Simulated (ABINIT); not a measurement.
# Beyond one shot: ZrSe2 (P-3m1)

Aim: iterate the self-energy on ZrSe2 (P-3m1) and follow the gap from cycle to cycle.

Calculated with ABINIT 10.8.3; PBE and many-body steps on it, plane waves.

**The experiments to reproduce.**

- Gap 1.2 eV: fundamental indirect gap, quoted from earlier experiment; bulk crystal (quoted in “Stress-Tuned Optical Transitions in Layered 1T-MX2 (M= Hf, Zr, Sn; X= S, Se) Crystals”, 2022, arxiv:2210.12074).

This is a report of a sequence of runs, with most program output left out.

**1. Starting point**

It takes space group P-3m1 (No. 164, trigonal). Conventional cell: a = 3.766 Å, b = 3.766 Å, c = 6.150 Å, α = 90.00°, β = 90.00°, γ = 120.00°. Nearest to Zr lie 6 Se at 2.69 Å. Nearest to Se lie 3 Zr at 2.69 Å. Farther neighbours and most contacts between anions are not listed.

 The runs that relaxed it are not among those shown.

**2. Empty states on the mesh, 3×3×2 mesh, 249 bands**

This step: ABINIT 10.8.3; DFT, PBE, plane waves, norm-conserving pseudopotentials.

The sums over transitions need many empty states on a uniform mesh; this step solves for them.

run.abi

```
acell 3*1.0 Angstrom
rprim 
  3.765999999623 0.000000000087 0.000000000000
  -1.882999999887 3.261451670282 0.000000000000
  0.000000000000 0.000000000000 6.150000000000
ntypat 2
znucl 40 34
natom 3
typat 1 2 2
xred 
  -0.000000000000 -0.000000000000 0.000000000000
  0.666666666667 0.333333333333 0.741954167904
  0.333333333333 0.666666666667 0.258045832096
pp_dirpath "pseudos"
pseudos "Zr.upf, Se.upf"
ecut 48
ngkpt 3 3 2
nshiftk 1
shiftk 0 0 0
kptopt 1
chksymbreak 0
iscf -2
irdden 1
istwfk *1
nband 249
nbdbuf 22
tolwfr 1e-09
nstep 60
prtvol 0
indata_prefix "in"
outdata_prefix "out"
tmpdata_prefix "tmp"
```

Command:

```
$ OMP_NUM_THREADS=1 mpirun -n 8 abinit run.abi > log
```

The job ended after 3.8 min (8 MPI ranks of Arm Neoverse N1, shared host; peak memory 0.92 GiB).

Numbers from this step:

| Item | Value |
| --- | --- |
| gap | 0.4748 eV |
| k of the valence top | 0, 0, 0 |
| k of the conduction bottom | 0.3333, 0, 0.5 |
| least direct gap | 1.023 eV |
| k points computed | 6 |
| lowest point of the top converged band, above the valence top | 98.1972 eV |

On this mesh the gap is 0.475 eV.

The density comes from a self-consistent run that is not shown.

**3. Screening, 3×3×2 mesh, 227 bands, screening to 163.3 eV**

The RPA dielectric matrix is built and inverted for each q.

This step: RPA screening on PBE, plane waves, norm-conserving pseudopotentials.

Edit run.abi of step 2 so:

```diff
@@ -21,10 +21,11 @@
 chksymbreak 0
-iscf -2
-irdden 1
 istwfk *1
-nband 249
-nbdbuf 22
-tolwfr 1e-09
-nstep 60
-prtvol 0
+occopt 1
+irdwfk 1
+optdriver 3
+nband 227
+ecuteps 6
+inclvkb 2
+awtr 1
+symchi 1
 indata_prefix "in"
```

Run time: 2.9 min. Hardware: 8 MPI ranks; peak memory 2.4 GiB; 22 min of CPU time.

This step gave:

* ε∞ with local fields, on this mesh, along the program's q direction: 33.23
* the same without local fields: 38.39
* plasma frequency: 33.09 eV
* plane waves in the screening matrix: 373

Local fields lower ε∞ by 13 %. On a Γ-centred mesh this coarse the value itself is usually too large, while a short band sum pulls it down.

**4. G0W0**

The self-energy is evaluated for the states that the input lists, and the levels follow from it, in one-shot runs by the linearised quasiparticle equation.

This step: G0W0 on PBE, plane waves, norm-conserving pseudopotentials.

Edit run.abi of step 3 so:

```diff
@@ -24,8 +24,17 @@
 irdwfk 1
-optdriver 3
+optdriver 4
 nband 227
+gwcalctyp 0
+ecutsigx 48
+symsigma 1
+nkptgw 2
+kptgw 
+  0.0000000000 0.0000000000 0.0000000000
+  0.3333333333 0.0000000000 0.5000000000
+bdgw 
+  28 32
+  29 32
 ecuteps 6
-inclvkb 2
-awtr 1
-symchi 1
+irdscr 1
+ppmodel 1
 indata_prefix "in"
```

Wall time 38 s (8 MPI ranks); peak memory 1.9 GiB.

This step gave:

| Quantity | Value |
| --- | --- |
| G0W0 gap on the points computed | 1.044 eV |
| starting gap on the mesh | 0.4748 eV |
| k of the valence top | 0, 0, 0 |
| k of the conduction bottom | 0.3333, 0, 0.5 |
| Z at the valence top | 0.792 |
| Z at the conduction bottom | 0.791 |
| least direct G0W0 gap on the computed points | 1.75 eV |

The gap on the mesh goes from 0.47 eV to 1.04 eV, a correction of +0.57 eV.

**5. evGW0, cycle 1**

This step: evGW0 on PBE, plane waves, norm-conserving pseudopotentials.

Edit run.abi of step 4 so:

```diff
@@ -26,12 +26,20 @@
 nband 227
-gwcalctyp 0
+gwcalctyp 10
 ecutsigx 48
 symsigma 1
-nkptgw 2
+nkptgw 6
 kptgw 
   0.0000000000 0.0000000000 0.0000000000
+  0.3333333333 0.0000000000 0.0000000000
+  0.3333333333 0.3333333333 0.0000000000
+  0.0000000000 0.0000000000 0.5000000000
   0.3333333333 0.0000000000 0.5000000000
+  0.3333333333 0.3333333333 0.5000000000
 bdgw 
-  28 32
-  29 32
+  25 35
+  25 35
+  25 35
+  25 35
+  25 35
+  25 35
 ecuteps 6
```

It took 3.9 min on 8 MPI ranks; peak memory 3.1 GiB.

Numbers from this step:

```
quasiparticle gap on the mesh                         : 1.193 eV
gap of the density functional on the mesh             : 0.4748 eV
k of the valence top                                  : 0, 0, 0
k of the conduction bottom                            : 0.3333, 0, 0.5
Z at the valence top                                  : 0.792
Z at the conduction bottom                            : 0.791
least direct quasiparticle gap on the computed points : 1.946 eV
```

Against G0W0 in ABINIT (3×3×2 mesh, 227 bands, screening to 163.3 eV, Godby-Needs plasmon pole), the gap moves by +0.149 eV. This first cycle still uses the starting levels; it takes the full correction, at all points of the mesh, and its linearised value is 1.044 eV.

**6. evGW0, cycle 2**

The corrected levels of the last cycle go back in.

Edit run.abi of step 5 so:

```diff
@@ -47,2 +47,3 @@
 ppmodel 1
+irdqps 1
 indata_prefix "in"
```

Elapsed: 3.9 min, on 8 MPI ranks; peak memory 3.1 GiB.

This step gave:

```yaml
quasiparticle_gap_on_the_mesh: 1.131 eV
gap_of_the_density_functional_on_the_mesh: 0.4748 eV
k_of_the_valence_top: 0, 0, 0
k_of_the_conduction_bottom: 0.3333, 0, 0.5
least_direct_quasiparticle_gap_on_the_computed_points: 1.861 eV
```

Against the cycle before, the gap moves by −0.062 eV.

**7. evGW0, cycle 3**

run.abi is that of step 6.

Run time: 3.7 min. Hardware: 8 MPI ranks; peak memory 3.1 GiB; 28 min of CPU time.

This step gave:

```yaml
quasiparticle_gap_on_the_mesh: 1.134 eV
gap_of_the_density_functional_on_the_mesh: 0.4748 eV
k_of_the_valence_top: 0, 0, 0
k_of_the_conduction_bottom: 0.3333, 0, 0.5
least_direct_quasiparticle_gap_on_the_computed_points: 1.867 eV
```

Against the cycle before, the gap moves by +0.003 eV.

**8. Screening, 3×3×2 mesh, 227 bands, screening to 163.3 eV**

This step: RPA screening on PBE, plane waves, norm-conserving pseudopotentials.

run.abi

```
acell 3*1.0 Angstrom
rprim 
  3.765999999623 0.000000000087 0.000000000000
  -1.882999999887 3.261451670282 0.000000000000
  0.000000000000 0.000000000000 6.150000000000
ntypat 2
znucl 40 34
natom 3
typat 1 2 2
xred 
  -0.000000000000 -0.000000000000 0.000000000000
  0.666666666667 0.333333333333 0.741954167904
  0.333333333333 0.666666666667 0.258045832096
pp_dirpath "pseudos"
pseudos "Zr.upf, Se.upf"
ecut 48
ngkpt 3 3 2
nshiftk 1
shiftk 0 0 0
kptopt 1
chksymbreak 0
istwfk *1
occopt 1
irdwfk 1
optdriver 3
nband 227
ecuteps 6
inclvkb 2
awtr 1
symchi 1
gwcalctyp 10
mbpt_sciss 0.894 eV
nqptdm 1
qptdm 
  0 0 0
indata_prefix "in"
outdata_prefix "out"
tmpdata_prefix "tmp"
```

The job ended after 43 s (8 MPI ranks; peak memory 2.4 GiB).

This step gave:

```yaml
eps_infinity_with_local_fields_on_this_mesh_along_the_program_s_q_direction: 22.48
the_same_without_local_fields: 25.18
plasma_frequency: 33.09 eV
plane_waves_in_the_screening_matrix: 373
```

This screening uses the functional's bands under a rigid shift, the mean opening of the cycle before.

**9. Screening, 3×3×2 mesh, 227 bands, screening to 163.3 eV**

This step: RPA screening on PBE from quasiparticle energies, plane waves, norm-conserving pseudopotentials.

Edit run.abi of step 8 so:

```diff
@@ -30,7 +30,11 @@
 symchi 1
+irdqps 1
 gwcalctyp 10
-mbpt_sciss 0.894 eV
-nqptdm 1
+nqptdm 5
 qptdm 
-  0 0 0
+  0.3333333333 0.0000000000 0.0000000000
+  0.3333333333 0.3333333333 0.0000000000
+  0.0000000000 0.0000000000 0.5000000000
+  0.3333333333 0.0000000000 0.5000000000
+  0.3333333333 0.3333333333 0.5000000000
 indata_prefix "in"
```

mrgscr.stdin

```
2
merged
q0_SCR
out_SCR
1
```

Command:

```
$ OMP_NUM_THREADS=1 mpirun -n 8 abinit run.abi > log; mrgscr < mrgscr.stdin
```

Wall time 1.7 min (8 MPI ranks); peak memory 2.2 GiB; 13 min of CPU time.

Numbers from this step:

```yaml
plasma_frequency: 33.09 eV
plane_waves_in_the_screening_matrix: 373
```

This screening reads the quasiparticle levels of the cycle before.

**10. evGW, cycle 1**

This step: evGW on PBE, plane waves, norm-conserving pseudopotentials.

Edit run.abi of step 9 so:

```diff
@@ -24,12 +24,10 @@
 irdwfk 1
-optdriver 3
+optdriver 4
 nband 227
-ecuteps 6
-inclvkb 2
-awtr 1
-symchi 1
-irdqps 1
 gwcalctyp 10
-nqptdm 5
-qptdm 
+ecutsigx 48
+symsigma 1
+nkptgw 6
+kptgw 
+  0.0000000000 0.0000000000 0.0000000000
   0.3333333333 0.0000000000 0.0000000000
@@ -39,2 +37,13 @@
   0.3333333333 0.3333333333 0.5000000000
+bdgw 
+  25 35
+  25 35
+  25 35
+  25 35
+  25 35
+  25 35
+ecuteps 6
+irdscr 1
+ppmodel 1
+irdqps 1
 indata_prefix "in"
```

Command:

```
$ OMP_NUM_THREADS=1 mpirun -n 8 abinit run.abi > log
```

Run time: 3.6 min. Hardware: 8 MPI ranks; peak memory 3.1 GiB.

This step gave:

- quasiparticle gap on the mesh: 1.29 eV
- gap of the density functional on the mesh: 0.4748 eV
- k of the valence top: 0, 0, 0
- k of the conduction bottom: 0.3333, 0, 0.5
- least direct quasiparticle gap on the computed points: 2.048 eV

Against G0W0 in ABINIT (3×3×2 mesh, 227 bands, screening to 163.3 eV, Godby-Needs plasmon pole), the gap moves by +0.246 eV.

**11. Screening, 3×3×2 mesh, 227 bands, screening to 163.3 eV**

This step: RPA screening on PBE, plane waves, norm-conserving pseudopotentials.

run.abi

```
acell 3*1.0 Angstrom
rprim 
  3.765999999623 0.000000000087 0.000000000000
  -1.882999999887 3.261451670282 0.000000000000
  0.000000000000 0.000000000000 6.150000000000
ntypat 2
znucl 40 34
natom 3
typat 1 2 2
xred 
  -0.000000000000 -0.000000000000 0.000000000000
  0.666666666667 0.333333333333 0.741954167904
  0.333333333333 0.666666666667 0.258045832096
pp_dirpath "pseudos"
pseudos "Zr.upf, Se.upf"
ecut 48
ngkpt 3 3 2
nshiftk 1
shiftk 0 0 0
kptopt 1
chksymbreak 0
istwfk *1
occopt 1
irdwfk 1
optdriver 3
nband 227
ecuteps 6
inclvkb 2
awtr 1
symchi 1
gwcalctyp 10
mbpt_sciss 1.079 eV
nqptdm 1
qptdm 
  0 0 0
indata_prefix "in"
outdata_prefix "out"
tmpdata_prefix "tmp"
```

Wall time 49 s (8 MPI ranks); peak memory 2.4 GiB; 6.5 min of CPU time.

Numbers from this step:

```yaml
eps_infinity_with_local_fields_on_this_mesh_along_the_program_s_q_direction: 21.17
the_same_without_local_fields: 23.62
plasma_frequency: 33.09 eV
plane_waves_in_the_screening_matrix: 373
```

This screening uses the functional's bands under a rigid shift, the mean opening of the cycle before.

**12. Screening, 3×3×2 mesh, 227 bands, screening to 163.3 eV**

This step: RPA screening on PBE from quasiparticle energies, plane waves, norm-conserving pseudopotentials.

Edit run.abi of step 11 so:

```diff
@@ -30,7 +30,11 @@
 symchi 1
+irdqps 1
 gwcalctyp 10
-mbpt_sciss 1.079 eV
-nqptdm 1
+nqptdm 5
 qptdm 
-  0 0 0
+  0.3333333333 0.0000000000 0.0000000000
+  0.3333333333 0.3333333333 0.0000000000
+  0.0000000000 0.0000000000 0.5000000000
+  0.3333333333 0.0000000000 0.5000000000
+  0.3333333333 0.3333333333 0.5000000000
 indata_prefix "in"
```

mrgscr.stdin is that of step 9.

Command:

```
$ OMP_NUM_THREADS=1 mpirun -n 8 abinit run.abi > log; mrgscr < mrgscr.stdin
```

The job ended after 1.9 min (8 MPI ranks; peak memory 2.2 GiB; 15 min of CPU time).

This step gave:

| Property | Result |
| --- | --- |
| plasma frequency | 33.09 eV |
| plane waves in the screening matrix | 373 |

This screening reads the quasiparticle levels of the cycle before.

**13. evGW, cycle 2**

This step: evGW on PBE, plane waves, norm-conserving pseudopotentials.

Edit run.abi of step 12 so:

```diff
@@ -24,12 +24,10 @@
 irdwfk 1
-optdriver 3
+optdriver 4
 nband 227
-ecuteps 6
-inclvkb 2
-awtr 1
-symchi 1
-irdqps 1
 gwcalctyp 10
-nqptdm 5
-qptdm 
+ecutsigx 48
+symsigma 1
+nkptgw 6
+kptgw 
+  0.0000000000 0.0000000000 0.0000000000
   0.3333333333 0.0000000000 0.0000000000
@@ -39,2 +37,13 @@
   0.3333333333 0.3333333333 0.5000000000
+bdgw 
+  25 35
+  25 35
+  25 35
+  25 35
+  25 35
+  25 35
+ecuteps 6
+irdscr 1
+ppmodel 1
+irdqps 1
 indata_prefix "in"
```

Command:

```
$ OMP_NUM_THREADS=1 mpirun -n 8 abinit run.abi > log
```

It took 3.6 min on 8 MPI ranks; peak memory 3.1 GiB.

Numbers from this step:

```
quasiparticle gap on the mesh                         : 1.303 eV
gap of the density functional on the mesh             : 0.4748 eV
k of the valence top                                  : 0, 0, 0
k of the conduction bottom                            : 0.3333, 0, 0.5
least direct quasiparticle gap on the computed points : 2.063 eV
```

Against the cycle before, the gap moves by +0.013 eV.

**14. Screening, 3×3×2 mesh, 227 bands, screening to 163.3 eV**

This step: RPA screening on PBE, plane waves, norm-conserving pseudopotentials.

run.abi

```
acell 3*1.0 Angstrom
rprim 
  3.765999999623 0.000000000087 0.000000000000
  -1.882999999887 3.261451670282 0.000000000000
  0.000000000000 0.000000000000 6.150000000000
ntypat 2
znucl 40 34
natom 3
typat 1 2 2
xred 
  -0.000000000000 -0.000000000000 0.000000000000
  0.666666666667 0.333333333333 0.741954167904
  0.333333333333 0.666666666667 0.258045832096
pp_dirpath "pseudos"
pseudos "Zr.upf, Se.upf"
ecut 48
ngkpt 3 3 2
nshiftk 1
shiftk 0 0 0
kptopt 1
chksymbreak 0
istwfk *1
occopt 1
irdwfk 1
optdriver 3
nband 227
ecuteps 6
inclvkb 2
awtr 1
symchi 1
gwcalctyp 10
mbpt_sciss 1.095 eV
nqptdm 1
qptdm 
  0 0 0
indata_prefix "in"
outdata_prefix "out"
tmpdata_prefix "tmp"
```

Wall time 46 s (8 MPI ranks); peak memory 2.4 GiB.

This step gave:

```
ε∞ with local fields, on this mesh, along the program's q direction : 21.07
the same without local fields                                       : 23.50
plasma frequency                                                    : 33.09 eV
plane waves in the screening matrix                                 : 373
```

This screening uses the functional's bands under a rigid shift, the mean opening of the cycle before.

**15. Screening, 3×3×2 mesh, 227 bands, screening to 163.3 eV**

This step: RPA screening on PBE from quasiparticle energies, plane waves, norm-conserving pseudopotentials.

Edit run.abi of step 14 so:

```diff
@@ -30,7 +30,11 @@
 symchi 1
+irdqps 1
 gwcalctyp 10
-mbpt_sciss 1.095 eV
-nqptdm 1
+nqptdm 5
 qptdm 
-  0 0 0
+  0.3333333333 0.0000000000 0.0000000000
+  0.3333333333 0.3333333333 0.0000000000
+  0.0000000000 0.0000000000 0.5000000000
+  0.3333333333 0.0000000000 0.5000000000
+  0.3333333333 0.3333333333 0.5000000000
 indata_prefix "in"
```

mrgscr.stdin is that of step 12.

Command:

```
$ OMP_NUM_THREADS=1 mpirun -n 8 abinit run.abi > log; mrgscr < mrgscr.stdin
```

Elapsed: 1.8 min, on 8 MPI ranks; peak memory 2.2 GiB.

Numbers from this step:

| Item | Value |
| --- | --- |
| plasma frequency | 33.09 eV |
| plane waves in the screening matrix | 373 |

This screening reads the quasiparticle levels of the cycle before.

**16. evGW, cycle 3**

This step: evGW on PBE, plane waves, norm-conserving pseudopotentials.

Edit run.abi of step 15 so:

```diff
@@ -24,12 +24,10 @@
 irdwfk 1
-optdriver 3
+optdriver 4
 nband 227
-ecuteps 6
-inclvkb 2
-awtr 1
-symchi 1
-irdqps 1
 gwcalctyp 10
-nqptdm 5
-qptdm 
+ecutsigx 48
+symsigma 1
+nkptgw 6
+kptgw 
+  0.0000000000 0.0000000000 0.0000000000
   0.3333333333 0.0000000000 0.0000000000
@@ -39,2 +37,13 @@
   0.3333333333 0.3333333333 0.5000000000
+bdgw 
+  25 35
+  25 35
+  25 35
+  25 35
+  25 35
+  25 35
+ecuteps 6
+irdscr 1
+ppmodel 1
+irdqps 1
 indata_prefix "in"
```

Command:

```
$ OMP_NUM_THREADS=1 mpirun -n 8 abinit run.abi > log
```

Run time: 3.6 min. Hardware: 8 MPI ranks; peak memory 3.1 GiB; 29 min of CPU time.

Numbers from this step:

| Property | Result |
| --- | --- |
| quasiparticle gap on the mesh | 1.305 eV |
| gap of the density functional on the mesh | 0.4748 eV |
| k of the valence top | 0, 0, 0 |
| k of the conduction bottom | 0.3333, 0, 0.5 |
| least direct quasiparticle gap on the computed points | 2.065 eV |

Against the cycle before, the gap moves by +0.002 eV.

**17. The runs together**

Times are wall times on 8 MPI ranks of Arm Neoverse N1, shared host, good to a factor of about two. A run's time includes the screening step that it read.

| run | mesh | bands | screening cutoff (eV) | DFT gap (eV) | gap on the mesh (eV) | direct (eV) | ε∞ used | time |
| --- | --- | --- | --- | --- | --- | --- | --- | --- |
| G0W0 | 3×3×2 | 227 | 163.3 | 0.475 | 1.044 | 1.750 | 33.23 | 3.5 min |
| evGW0, cycle 1 | 3×3×2 | 227 | 163.3 | 0.475 | 1.193 | 1.946 | 33.23 | 6.7 min |
| evGW0, cycle 2 | 3×3×2 | 227 | 163.3 | 0.475 | 1.131 | 1.861 | 33.23 | 6.8 min |
| evGW0, cycle 3 | 3×3×2 | 227 | 163.3 | 0.475 | 1.134 | 1.867 | 33.23 | 6.5 min |
| evGW, cycle 1 | 3×3×2 | 227 | 163.3 | 0.475 | 1.290 | 2.048 | 22.48 | 6 min |
| evGW, cycle 2 | 3×3×2 | 227 | 163.3 | 0.475 | 1.303 | 2.063 | 21.17 | 6.4 min |
| evGW, cycle 3 | 3×3×2 | 227 | 163.3 | 0.475 | 1.305 | 2.065 | 21.07 | 6.2 min |

**18. What came out**

```json
{
  "G0W0": "1.044 eV",
  "evGW0, cycle 1": "1.193 eV",
  "evGW0, cycle 2": "1.131 eV",
  "evGW0, cycle 3": "1.134 eV",
  "evGW, cycle 1": "1.290 eV",
  "evGW, cycle 2": "1.303 eV",
  "evGW, cycle 3": "1.305 eV",
  "known limits": "not at the basis limit; mesh may overstate the screening; no spin-orbit coupling; coarse k mesh"
}
```

Only the bands that the input lists are updated; the others, empty or deep, keep the functional's energies or take a rigid shift. The evGW loop starts from the last levels of evGW0, so its cycles and time come on top of those. evGW0 ends at 1.13 eV, +0.09 eV from G0W0, after 3 cycles that took 11 min beside the first screening; the last moved the gap by 0.003 eV. evGW ends at 1.30 eV, +0.26 eV from G0W0, after 3 cycles that took 19 min beside the first screening; the last moved the gap by 0.002 eV. The first cycle of evGW0 takes the full correction, without the factor Z, so it overshoots the one-shot value. Against experiment, by evGW, cycle 3: the gap of 1.30 eV lies +0.10 eV from the measured 1.2 eV (indirect, quoted 2022). These are gaps on the mesh, at modest bands and cutoff. The calculation has static nuclei and no excitons; a measured gap holds zero-point and thermal motion, which mostly lowers it. Bands and cutoff are finite, so the gap is not at the basis limit. The miss can reach some tenths of an eV and take either sign; the mesh is an error of its own. A denser mesh or path gives a starting gap of 0.19 eV: the GW mesh misses a band edge, so its gaps are not the fundamental one. The 3×3×2 mesh is coarse for this cell, which bears on the long-range parts of exchange and screening. For the PBE start: The RPA ε∞ on this mesh reaches over 25; with a narrow direct gap a coarse mesh can overstate it, and the correction is then too small. In the updated screening the q = 0 part is built from Kohn-Sham bands under a rigid shift, the other q from the quasiparticle levels. The many-body steps are scalar-relativistic: spin-orbit coupling is not in them.

[Paths, hosts, dates, memory and timing lines, banners, echoed tables and standing remarks are left out of the program output.]

[Logs are printed without paths, hosts, clocks, repeated set-up lines and the standing remarks that a program may print on its own settings, such as how far it seeks lower states.]

[Runs of the session that timed out or met a known fault of the program may be left out.]

[Hosts, paths, dates, database ids (printed as entryN), source tags and the programs' standing remarks are cut or masked in the printed files.]

[G0W0 gaps are taken among the corrected bands and points alone; a level outside them can change the order at an edge.]

[Where the unnamed code stands beside ABINIT at settings called matched, ABINIT's density can come from a denser mesh and the files from another edition; pairs whose starting gaps differed by over 0.03 eV were left out, so agreement reads better than it is.]
